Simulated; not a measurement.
**Ga_N (0) in a 54-atom cell of GaN (F-43m)**

One charge state (0) of a antisite in GaN (F-43m), run in a cell of 54 host atoms with 1 N taken out and 1 Ga put in.

Program: an electronic-structure code. Level of theory: plane-wave PAW DFT, r2SCAN; relaxation and single points of a defect supercell. Results are calculated unless marked as measured.

## Step 1: Starting point

The cell holds 54 atoms: 28 Ga and 26 N. Cell: a = 9.542 Å, b = 9.542 Å, c = 9.542 Å, α = 60.0°, β = 60.0°, γ = 60.0°. It derives from GaN (space group F-43m). Nearest the centre at fractional (0.417, 0.417, 0.417): Ga28 at 0.00 Å, Ga29 at 1.95 Å, Ga45 at 1.95 Å, Ga33 at 1.95 Å, Ga27 at 1.95 Å, N46 at 3.18 Å, N34 at 3.18 Å, N16 at 3.18 Å.

As a file:

```xyz
54
Lattice="0.0000 6.7473 6.7473 6.7473 0.0000 6.7473 6.7473 6.7473 0.0000" Properties=species:S:1:pos:R:3 pbc="T T T"
Ga    0.0000    0.0000    0.0000
N     1.1245    1.1245    1.1245
Ga    2.2491    2.2491    0.0000
N     3.3736    3.3736    1.1245
Ga    4.4982    4.4982    0.0000
N     5.6227    5.6227    1.1245
Ga    2.2491    0.0000    2.2491
N     3.3736    1.1245    3.3736
Ga    4.4982    2.2491    2.2491
N     5.6227    3.3736    3.3736
Ga    6.7473    4.4982    2.2491
N     7.8718    5.6227    3.3736
Ga    4.4982    0.0000    4.4982
N     5.6227    1.1245    5.6227
Ga    6.7473    2.2491    4.4982
N     7.8718    3.3736    5.6227
Ga    8.9964    4.4982    4.4982
N    10.1209    5.6227    5.6227
Ga    0.0000    2.2491    2.2491
N     1.1245    3.3736    3.3736
Ga    2.2491    4.4982    2.2491
N     3.3736    5.6227    3.3736
Ga    4.4982    6.7473    2.2491
N     5.6227    7.8718    3.3736
Ga    2.2491    2.2491    4.4982
N     3.3736    3.3736    5.6227
Ga    4.4982    4.4982    4.4982
Ga    5.6227    5.6227    5.6227
Ga    6.7473    6.7473    4.4982
N     7.8718    7.8718    5.6227
Ga    4.4982    2.2491    6.7473
N     5.6227    3.3736    7.8718
Ga    6.7473    4.4982    6.7473
N     7.8718    5.6227    7.8718
Ga    8.9964    6.7473    6.7473
N    10.1209    7.8718    7.8718
Ga    0.0000    4.4982    4.4982
N     1.1245    5.6227    5.6227
Ga    2.2491    6.7473    4.4982
N     3.3736    7.8718    5.6227
Ga    4.4982    8.9964    4.4982
N     5.6227   10.1209    5.6227
Ga    2.2491    4.4982    6.7473
N     3.3736    5.6227    7.8718
Ga    4.4982    6.7473    6.7473
N     5.6227    7.8718    7.8718
Ga    6.7473    8.9964    6.7473
N     7.8718   10.1209    7.8718
Ga    4.4982    4.4982    8.9964
N     5.6227    5.6227   10.1209
Ga    6.7473    6.7473    8.9964
N     7.8718    7.8718   10.1209
Ga    8.9964    8.9964    8.9964
N    10.1209   10.1209   10.1209
```

Screening for the image-charge correction: ε∞ = 6.00, ε0 = 10.56, computed on the host (DFPT, PBEsol, on the r2SCAN cell), and a cell off the functional's own equilibrium shifts the ionic part.

The cell's shortest repeat is 9.5 Å.

## Step 2: Geometry, r2SCAN

Random displacements of about 0.05 Å break the site symmetry at the start, so that the relaxation can reach a distorted minimum if there is one. Forces are taken on a 2×2×2 shifted mesh.

A first try with fixed occupations did not converge (99 cycles in all, 7.6 min). This run has a Fermi–Dirac width of 0.01 eV.

q0.relax_smeared/input.yaml

```yaml
crystal:
  lattice:
    - [0.0, 2.24909694, 2.24909694]
    - [2.24909694, 0.0, 2.24909694]
    - [2.24909694, 2.24909694, 0.0]
  atoms:
    - { symbol: Ga, position: [0.0, 0.0, 0.0] }
    - { symbol: "N", position: [0.25, 0.25, 0.25] }
  supercell: [3, 3, 3]
  defects: [{ substitution: { at: 27, symbol: Ga } }]
basis:
  ecutwfc: 500
  xc_grid: 2
hamiltonian:
  xc: r2scan
  pseudopotentials: { kind: paw, paw: { folder: soft_1 } }
kpoints:
  mp_grid: { grid: [2, 2, 2], shift: [0.5, 0.5, 0.5] }
scf:
  occupations: { method: fermi_dirac, width: 0.01 }
  max_iter: 60
output:
  forces: true
  charged_corrections: { epsilon: 6.0, static_epsilon: 10.56 }
relax:
  f_tol: 0.02
  max_steps: 80
  random_displacement: { amplitude: 0.05, seed: 7265 }
checkpoint:
  write: "../q0.relax_smeared.run"
  compress: false
  write_wavefunctions: true
  write_every: 100000
```

Started as:

```bash
$ dft run input.yaml --threads 4 --pin off --max-ram 15073MiB --backend cpu --events-out ev --progress --plain --runs-dir out
```

Numbers of over 12 decimals in the logs are rounded to 6 here.

Log:

```text
[... repeated set-up lines and file paths are left out, and long positions are rounded to six places ...]
Engine: dft, aarch64-unknown-linux-gnu
Pseudopotentials: kind: paw
Pseudopotential: Ga, paw, valence charge 13, recommended cutoff 500 eV (meta_gga), soft_1/Ga.paw
Pseudopotential: N, paw, valence charge 5, recommended cutoff 500 eV (meta_gga), soft_1/N.paw
Functional definition: r2SCAN
  parameter k0 = 0.174
  parameter k1 = 0.065
  parameter a1 = 4.9479
  exchange = r2scan_x(k0 = k0, k1 = k1, a1 = a1)
  correlation = r2scan_c
Crystal: 54 atoms, lattice volume = 614.353 Å³
Basis set: ecut = 500 eV, 15593 PW (Γ), exchange–correlation on 144×144×144 points (8 copies of the dense FFT grid, shifted against one another)
Bands: 301, of which v1, the nominal top of the filled ones, is band 247 counted from 1 (246 counted from 0)
Symmetry: 1 space group operations
k-points: 4 of 8 (time reversal used)
Non-local potential: Ga, projectors of the file, l = 0: 2, l = 1: 2, l = 2: 3, l = 3: 1
Non-local potential: N, projectors of the file, l = 0: 2, l = 1: 2, l = 2: 1
PAW form: soft (Blöchl's): semilocal exchange-correlation on the pseudo side does not see the compensation charge
PAW frozen core: Ga, regenerated for the run's functional (the file was generated under x = pbe(κ = 0.804, μ = 0.219515), c = pbe(β = 0.066725))
PAW frozen core: N, regenerated for the run's functional (the file was generated under x = pbe(κ = 0.804, μ = 0.219515), c = pbe(β = 0.066725))
PAW one-centre angular grid: Ga, 590 points (default); XC on 160 Gauss nodes
PAW one-centre angular grid: N, 302 points (default); XC on 160 Gauss nodes
Initial density: superposition of atomic densities (chi_scale 0.1, normalization cell, long waves kept (reshape's long-wave potential 0.41 eV rms))
Initial wavefunctions: pseudopotential atomic-orbital guess
Functional: x = r2scan, c = r2scan; τ floored in thin density (d = 2e-4 eV/Å³)
SCF iter   1: F=—  HF=-116168.619377 eV  |F-HF|=—  |Δ(HF+E_count)|=         —  Δρ=1.09e-1  dr2=7.12e1  dr2_τ=6.67e0  ethr=3.10e-3  ⟨swp⟩=5.0  Hψ=3824  notcnv=0  defer=122
preconditioner: auto → Resta (q_TF=auto, 2.631 Å⁻¹)  ε∞=4.5  [insulator: Δε(μ)=0.030 eV  Ē_g=17.886 eV  σ=0.010 eV  W_gap=0.64  n_scr=168 (ndim 8)  ℏωp=33.3 eV  f_vac=0.000  D(μ)=15.84/eV (n_scr^D=112)  ε∞_Penn≈4.5]
SCF iter   2: F=—  HF=-116154.484225 eV  |F-HF|=—  |Δ(HF+E_count)|=    1.41e1  Δρ=5.09e-2  dr2=1.24e1  dr2_τ=7.19e-1  ethr=3.10e-3  ⟨swp⟩=3.0  Hψ=2418  notcnv=0  defer=190
SCF iter   3: F=—  HF=-116154.813589 eV  |F-HF|=—  |Δ(HF+E_count)|=   3.29e-1  Δρ=1.87e-2  dr2=2.27e0  dr2_τ=1.43e-1  ethr=2.50e-3  ⟨swp⟩=2.2  Hψ=2404  notcnv=0  defer=189
SCF iter   4: F=—  HF=-116154.700195 eV  |F-HF|=—  |Δ(HF+E_count)|=   1.13e-1  Δρ=9.49e-3  dr2=7.44e-1  dr2_τ=6.20e-2  ethr=4.59e-4  ⟨swp⟩=3.8  Hψ=1978  notcnv=0  defer=189
SCF iter   5: F=—  HF=-116154.616713 eV  |F-HF|=—  |Δ(HF+E_count)|=   8.35e-2  Δρ=3.93e-3  dr2=8.34e-2  dr2_τ=2.78e-3  ethr=1.51e-4  ⟨swp⟩=2.0  Hψ=2351  notcnv=0  defer=189
SCF iter   6: F=—  HF=-116154.652262 eV  |F-HF|=—  |Δ(HF+E_count)|=   3.55e-2  Δρ=3.15e-3  dr2=9.98e-2  dr2_τ=3.92e-3  ethr=1.69e-5  ⟨swp⟩=3.0  Hψ=2023  notcnv=0  defer=189
SCF iter   7: F=—  HF=-116154.643305 eV  |F-HF|=—  |Δ(HF+E_count)|=   8.96e-3  Δρ=1.50e-3  dr2=2.03e-2  dr2_τ=6.03e-4  ethr=1.69e-5  ⟨swp⟩=2.2  Hψ=1976  notcnv=0  defer=189
SCF iter   8: F=—  HF=-116154.643089 eV  |F-HF|=—  |Δ(HF+E_count)|=   2.16e-4  Δρ=6.11e-4  dr2=4.42e-3  dr2_τ=2.18e-4  ethr=4.11e-6  ⟨swp⟩=2.0  Hψ=1978  notcnv=0  defer=189
SCF iter   9: F=—  HF=-116154.642792 eV  |F-HF|=—  |Δ(HF+E_count)|=   2.97e-4  Δρ=3.19e-4  dr2=1.88e-3  dr2_τ=3.21e-5  ethr=8.95e-7  ⟨swp⟩=2.0  Hψ=2061  notcnv=0  defer=189
SCF iter  10: F=—  HF=-116154.642732 eV  |F-HF|=—  |Δ(HF+E_count)|=   6.01e-5  Δρ=2.77e-4  dr2=1.20e-3  dr2_τ=2.73e-5  ethr=3.80e-7  ⟨swp⟩=2.0  Hψ=1543  notcnv=0  defer=189
SCF iter  11: F=—  HF=-116154.642624 eV  |F-HF|=—  |Δ(HF+E_count)|=   1.08e-4  Δρ=9.52e-5  dr2=1.89e-4  dr2_τ=4.37e-6  ethr=2.44e-7  ⟨swp⟩=2.0  Hψ=1023  notcnv=0  defer=189
SCF iter  12: F=—  HF=-116154.642596 eV  |F-HF|=—  |Δ(HF+E_count)|=   2.82e-5  Δρ=6.92e-5  dr2=7.98e-5  dr2_τ=1.64e-6  ethr=3.83e-8  ⟨swp⟩=2.0  Hψ=1952  notcnv=0  defer=189
SCF iter  13: F=—  HF=-116154.642592 eV  |F-HF|=—  |Δ(HF+E_count)|=   4.07e-6  Δρ=7.25e-5  dr2=5.52e-5  dr2_τ=2.67e-6  ethr=1.62e-8  ⟨swp⟩=2.0  Hψ=1939  notcnv=0  defer=189
SCF iter  14: F=-116154.642581 eV  HF=-116154.642587 eV  |F-HF|=5.58e-6  |Δ(HF+E_count)|=   4.96e-6  Δρ=2.34e-5  dr2=7.67e-6  dr2_τ=2.34e-7  ethr=2.02e-9  ⟨swp⟩=3.0  Hψ=3969  notcnv=0
SCF 1 converged in 14 iterations: F = -116154.642581 eV  dr2 = 7.67e-6
  greatest PAW one-centre occupation: 0.995 electrons in one spin orbital (limit 2), on the Ga atom at site 32 (counted from 0), in its partial waves of l = 2
relax step   1: F+E_penalty+E_count = -116154.64258100 eV  Δ(F+E_penalty+E_count) = +0.000e0 eV  max|allowed force component| = 7.337e0 eV/Å  Δτ_max = 0.0000 Å  (14 SCF iters, dr2 threshold 1.00e-5 eV, accepted)
[... the SCF cycles and remarks between the steps are left out from here to the last step ...]
relax step   2: F+E_penalty+E_count = -116158.91701673 eV  Δ(F+E_penalty+E_count) = -4.274e0 eV  max|allowed force component| = 2.245e0 eV/Å  Δτ_max = 0.1964 Å  (10 SCF iters, dr2 threshold 1.00e-4 eV, accepted)
relax step   3: F+E_penalty+E_count = -116159.78089703 eV  Δ(F+E_penalty+E_count) = -8.639e-1 eV  max|allowed force component| = 4.780e-1 eV/Å  Δτ_max = 0.1327 Å  (7 SCF iters, dr2 threshold 1.00e-4 eV, accepted)
relax step   4: F+E_penalty+E_count = -116159.69447156 eV  Δ(F+E_penalty+E_count) = +8.643e-2 eV  max|allowed force component| = 6.781e-1 eV/Å  Δτ_max = 0.1214 Å  (7 SCF iters, dr2 threshold 1.43e-5 eV, rejected (line search))
relax step   5: F+E_penalty+E_count = -116159.83047277 eV  Δ(F+E_penalty+E_count) = -4.958e-2 eV  max|allowed force component| = 7.497e-2 eV/Å  Δτ_max = 0.0407 Å  (9 SCF iters, accepted)
relax step   6: F+E_penalty+E_count = -116159.83317183 eV  Δ(F+E_penalty+E_count) = -2.699e-3 eV  max|allowed force component| = 5.005e-2 eV/Å  Δτ_max = 0.0147 Å  (7 SCF iters, accepted)
relax step   7: F+E_penalty+E_count = -116159.83365734 eV  Δ(F+E_penalty+E_count) = -4.855e-4 eV  max|allowed force component| = 2.457e-2 eV/Å  Δτ_max = 0.0032 Å  (6 SCF iters, accepted)
SCF iter   1: F=—  HF=-116159.833592 eV  |F-HF|=—  |Δ(HF+E_count)|=         —  Δρ=3.28e-4  dr2=3.93e-4  dr2_τ=4.87e-4  ethr=5.93e-7  ⟨swp⟩=5.0  Hψ=3352  notcnv=0  defer=185
SCF iter   2: F=—  HF=-116159.833780 eV  |F-HF|=—  |Δ(HF+E_count)|=   1.88e-4  Δρ=1.60e-4  dr2=5.88e-5  dr2_τ=2.88e-6  ethr=7.96e-8  ⟨swp⟩=2.0  Hψ=2268  notcnv=0  defer=191
SCF iter   3: F=—  HF=-116159.833770 eV  |F-HF|=—  |Δ(HF+E_count)|=   9.45e-6  Δρ=5.44e-5  dr2=1.37e-5  dr2_τ=1.34e-6  ethr=1.19e-8  ⟨swp⟩=2.0  Hψ=1948  notcnv=0  defer=191
SCF iter   4: F=—  HF=-116159.833772 eV  |F-HF|=—  |Δ(HF+E_count)|=   1.96e-6  Δρ=1.43e-5  dr2=1.27e-6  dr2_τ=9.44e-8  ethr=2.77e-9  ⟨swp⟩=2.0  Hψ=1980  notcnv=0  defer=191
SCF iter   5: F=—  HF=-116159.833773 eV  |F-HF|=—  |Δ(HF+E_count)|=   3.52e-7  Δρ=6.13e-6  dr2=2.27e-7  dr2_τ=1.65e-8  ethr=2.58e-10  ⟨swp⟩=2.0  Hψ=1998  notcnv=0  defer=191
SCF iter   6: F=-116159.833773 eV  HF=-116159.833773 eV  |F-HF|=7.33e-9  |Δ(HF+E_count)|=   1.77e-8  Δρ=1.97e-6  dr2=2.26e-8  dr2_τ=2.29e-9  ethr=2.02e-11  ⟨swp⟩=4.0  Hψ=4154  notcnv=0
SCF 8 converged in 6 iterations: F = -116159.833773 eV  dr2 = 2.26e-8
relax step   8: F+E_penalty+E_count = -116159.83377263 eV  Δ(F+E_penalty+E_count) = -1.153e-4 eV  max|allowed force component| = 4.889e-3 eV/Å  Δτ_max = 0.0030 Å  (6 SCF iters, accepted)
NSCF: frozen V_eff on 4 k-points
the band table was solved once a step of the walk had ended and its energy, with any forces and stress, was formed, with the checks that follow a solve (4084 applications of the Hamiltonian). They found nothing against the state; [...]
iter 1 solved again at ethr=4.59e-12 eV; its pass at ethr=3.10e-3 eV (dr2=2.27e-8 eV) is discarded
SCF iter   1: F=—  HF=-116159.833773 eV  |F-HF|=—  |Δ(HF+E_count)|=         —  Δρ=1.97e-6  dr2=2.26e-8  dr2_τ=2.29e-9  ethr=4.59e-12  ⟨swp⟩=1.2  Hψ=3600  notcnv=0
SCF iter   2: F=-116159.833773 eV  HF=-116159.833773 eV  |F-HF|=3.61e-9  |Δ(HF+E_count)|=   1.69e-9  Δρ=9.68e-7  dr2=5.59e-9  dr2_τ=3.40e-10  ethr=4.58e-12  ⟨swp⟩=4.0  Hψ=3202  notcnv=0
SCF 9 converged in 2 iterations: F = -116159.833773 eV  dr2 = 5.59e-9
NSCF: frozen V_eff on 4 k-points
the band table was solved once a step of the walk had ended and its energy, with any forces and stress, was formed, with the checks that follow a solve (3517 applications of the Hamiltonian). They found nothing against the state; [...]
SCF converged after 2 iterations
Free energy (F): -116159.833773 eV
Harris-Foulkes:  -116159.833773 eV  (|F-HF|=3.61e-9)
Internal energy: -116159.833581 eV  (E = F + TS)
E sigma→0 (E₀):  -116159.833677 eV
Entropy (-TS):   -0.000191 eV (-0.004 meV/atom)
Fermi energy:    11.518851 eV
--- Per-component energies (eV) ---
  E_band       = -339.776636
  E_kinetic    = 6500.490215
  E_local      = -39010.976605  (includes V_loc(G=0)·N_el)
  E_nonlocal   = -1566.929972
  E_hartree    = 24938.483155
  E_xc         = -3139.089332
  E_vxc        = -3773.073369  (∫ρ·V_xc dr)
  E_paw        = -59674.929012  (= ΣΔE_a)
  E_vpaw       = -12572.108381  (= ΣTr[D̂ρ^β])
  E_aug_tail   = 0.000601  (compensation charges beyond the density's cutoff)
  E_vtau       = 205.854427  (kinetic-family band-sum trace: ∫τ·v_τ [+ j·A + Jᵃ·Aᵃ] dr)
  E_ewald      = -44187.828118
  E_core_change = -19.054514  (= ΣΔE_core)
  E_smearing   = -0.000191  (= −TS)
  E_closure    = 0.000000  (closes the sum)
  Σ components = -116159.833773   (vs F -116159.833773, Δ=0.00e0)
--- Forces (eV/Å), atoms counted from 1 ---
  atom   1  Ga     0.00052613    -0.00033722     0.00032697
  atom   2  N     -0.00080395    -0.00013388    -0.00070336
  [... 9 atoms left out ...]
  atom  12  N      0.00173503    -0.00084019    -0.00150100
  [... 3 atoms left out ...]
  atom  16  N     -0.00041607     0.00148092     0.00163889
  [... 10 atoms left out ...]
  atom  27  Ga    -0.00001382    -0.00138991     0.00371886
  atom  28  Ga     0.00212104     0.00374848    -0.00192205
  atom  29  Ga    -0.00321593    -0.00039168     0.00492409
  atom  30  N      0.00133094     0.00027921    -0.00016167
  [... 2 atoms left out ...]
  atom  33  Ga    -0.00071287    -0.00280041    -0.00030172
  atom  34  N     -0.00008076     0.00119906     0.00036710
  [... 10 atoms left out ...]
  atom  45  Ga    -0.00010357    -0.00015369    -0.00097138
  atom  46  N      0.00051972    -0.00055214     0.00028326
  [... 8 atoms left out ...]
  max |Σ_I F_I| component: 5.47e-3 eV/Å
--- Band table (eV) ---
  k-point 0: bands = ["-7.1444", "-6.6740", "-6.5227", "-6.4958", [... 293 left out ...] "19.3484", "19.3669", "19.4376", "19.7474"]
  k-point 1: bands = ["-6.9633", "-6.8105", "-6.6394", "-6.5729", [... 293 left out ...] "19.0373", "19.0806", "19.3008", "19.3955"]
  [... further k-points left out ...]
--- Relaxed structure (8 steps of the walk, 7 accepted, 0 SCFs on fresh bases) ---
  F+E_penalty+E_count = -116159.83377263 eV   max|allowed force component| = 4.889e-3 eV/Å
  atoms:
    - { symbol: Ga, position: [0.000752, -0.001423, -0.000214] }
    - { symbol: N, position: [0.084445, 0.082278, 0.082755] }
    [... 9 atoms left out ...]
    - { symbol: N, position: [0.082336, 0.416138, 0.752683] }
    [... 3 atoms left out ...]
    - { symbol: N, position: [0.074200, 0.755443, 0.419189] }
    [... 10 atoms left out ...]
    - { symbol: Ga, position: [0.325045, 0.322822, 0.317212] }
    - { symbol: Ga, position: [0.416396, 0.414207, 0.412234] }
    - { symbol: Ga, position: [0.329697, 0.327541, 0.698907] }
    - { symbol: N, position: [0.421296, 0.419115, 0.757386] }
    [... 2 atoms left out ...]
    - { symbol: Ga, position: [0.318610, 0.699390, 0.330067] }
    - { symbol: N, position: [0.418437, 0.755363, 0.418678] }
    [... 10 atoms left out ...]
    - { symbol: Ga, position: [0.701599, 0.316417, 0.330031] }
    - { symbol: N, position: [0.757527, 0.416272, 0.418672] }
    [... 8 atoms left out ...]
```

Wall time 9 min (4 threads of Arm Neoverse V1, shared host); peak memory 5.3 GiB; 36 min of CPU time.

The steps of the relaxation:

```
step  energy less that of the first step (eV)  largest force component (eV/Å)
   1                                   0.0000                          7.3365
   2                                  -4.2744                          2.2449
   3                                  -5.1383                          0.4780
   4                                  -5.0519                          0.6781
   5                                  -5.1879                          0.0750
   6                                  -5.1906                          0.0500
   7                                  -5.1911                          0.0246
   8                                  -5.1912                          0.0049
```

Relaxation step 4 was tried and not accepted.

The atoms that moved most (Å, from the sites as typed, ahead of the random displacement, the mean shift of all atoms taken out):

```
atom      dx      dy      dz  length
Ga27  -0.176  -0.176  -0.128   0.280
Ga45  -0.133   0.202   0.120   0.270
Ga33   0.202  -0.133   0.120   0.270
Ga29   0.182   0.182  -0.065   0.265
 N26  -0.083  -0.082   0.015   0.118
 N30   0.070   0.070   0.046   0.109
 N22  -0.063  -0.006  -0.059   0.086
 N10  -0.006  -0.063  -0.058   0.086
```

The largest force component ends at 0.0049 eV/Å, within the tolerance of 0.02 eV/Å. The energy fell by 5.19 eV, counted from the randomly displaced start.

Neighbours of Ga28 at the end:

```
atom  distance (Å)
Ga27         2.164
Ga33         2.225
Ga45         2.225
Ga29         2.238
 N32         3.190
 N44         3.190
 N12         3.219
 N24         3.219
 N10         3.222
 N22         3.222
 N26         3.236
 N40         3.261
 N16         3.261
```

(Continued in part 2 of 2.)

[Logs are printed without paths, hosts, clocks, repeated set-up lines and the standing remarks that a program may print on its own settings, such as how far it seeks lower states.]

[Hosts, paths, dates, database ids (printed as entryN), source tags and the programs' standing remarks are cut or masked in the printed files.]

[A defect's name tells the site on which it was built; relaxed atoms can leave that site.]

[For some hosts the program warned that the k-mesh of the response run may be too coarse for force constants and the static dielectric constant; such warnings are not shown here.]
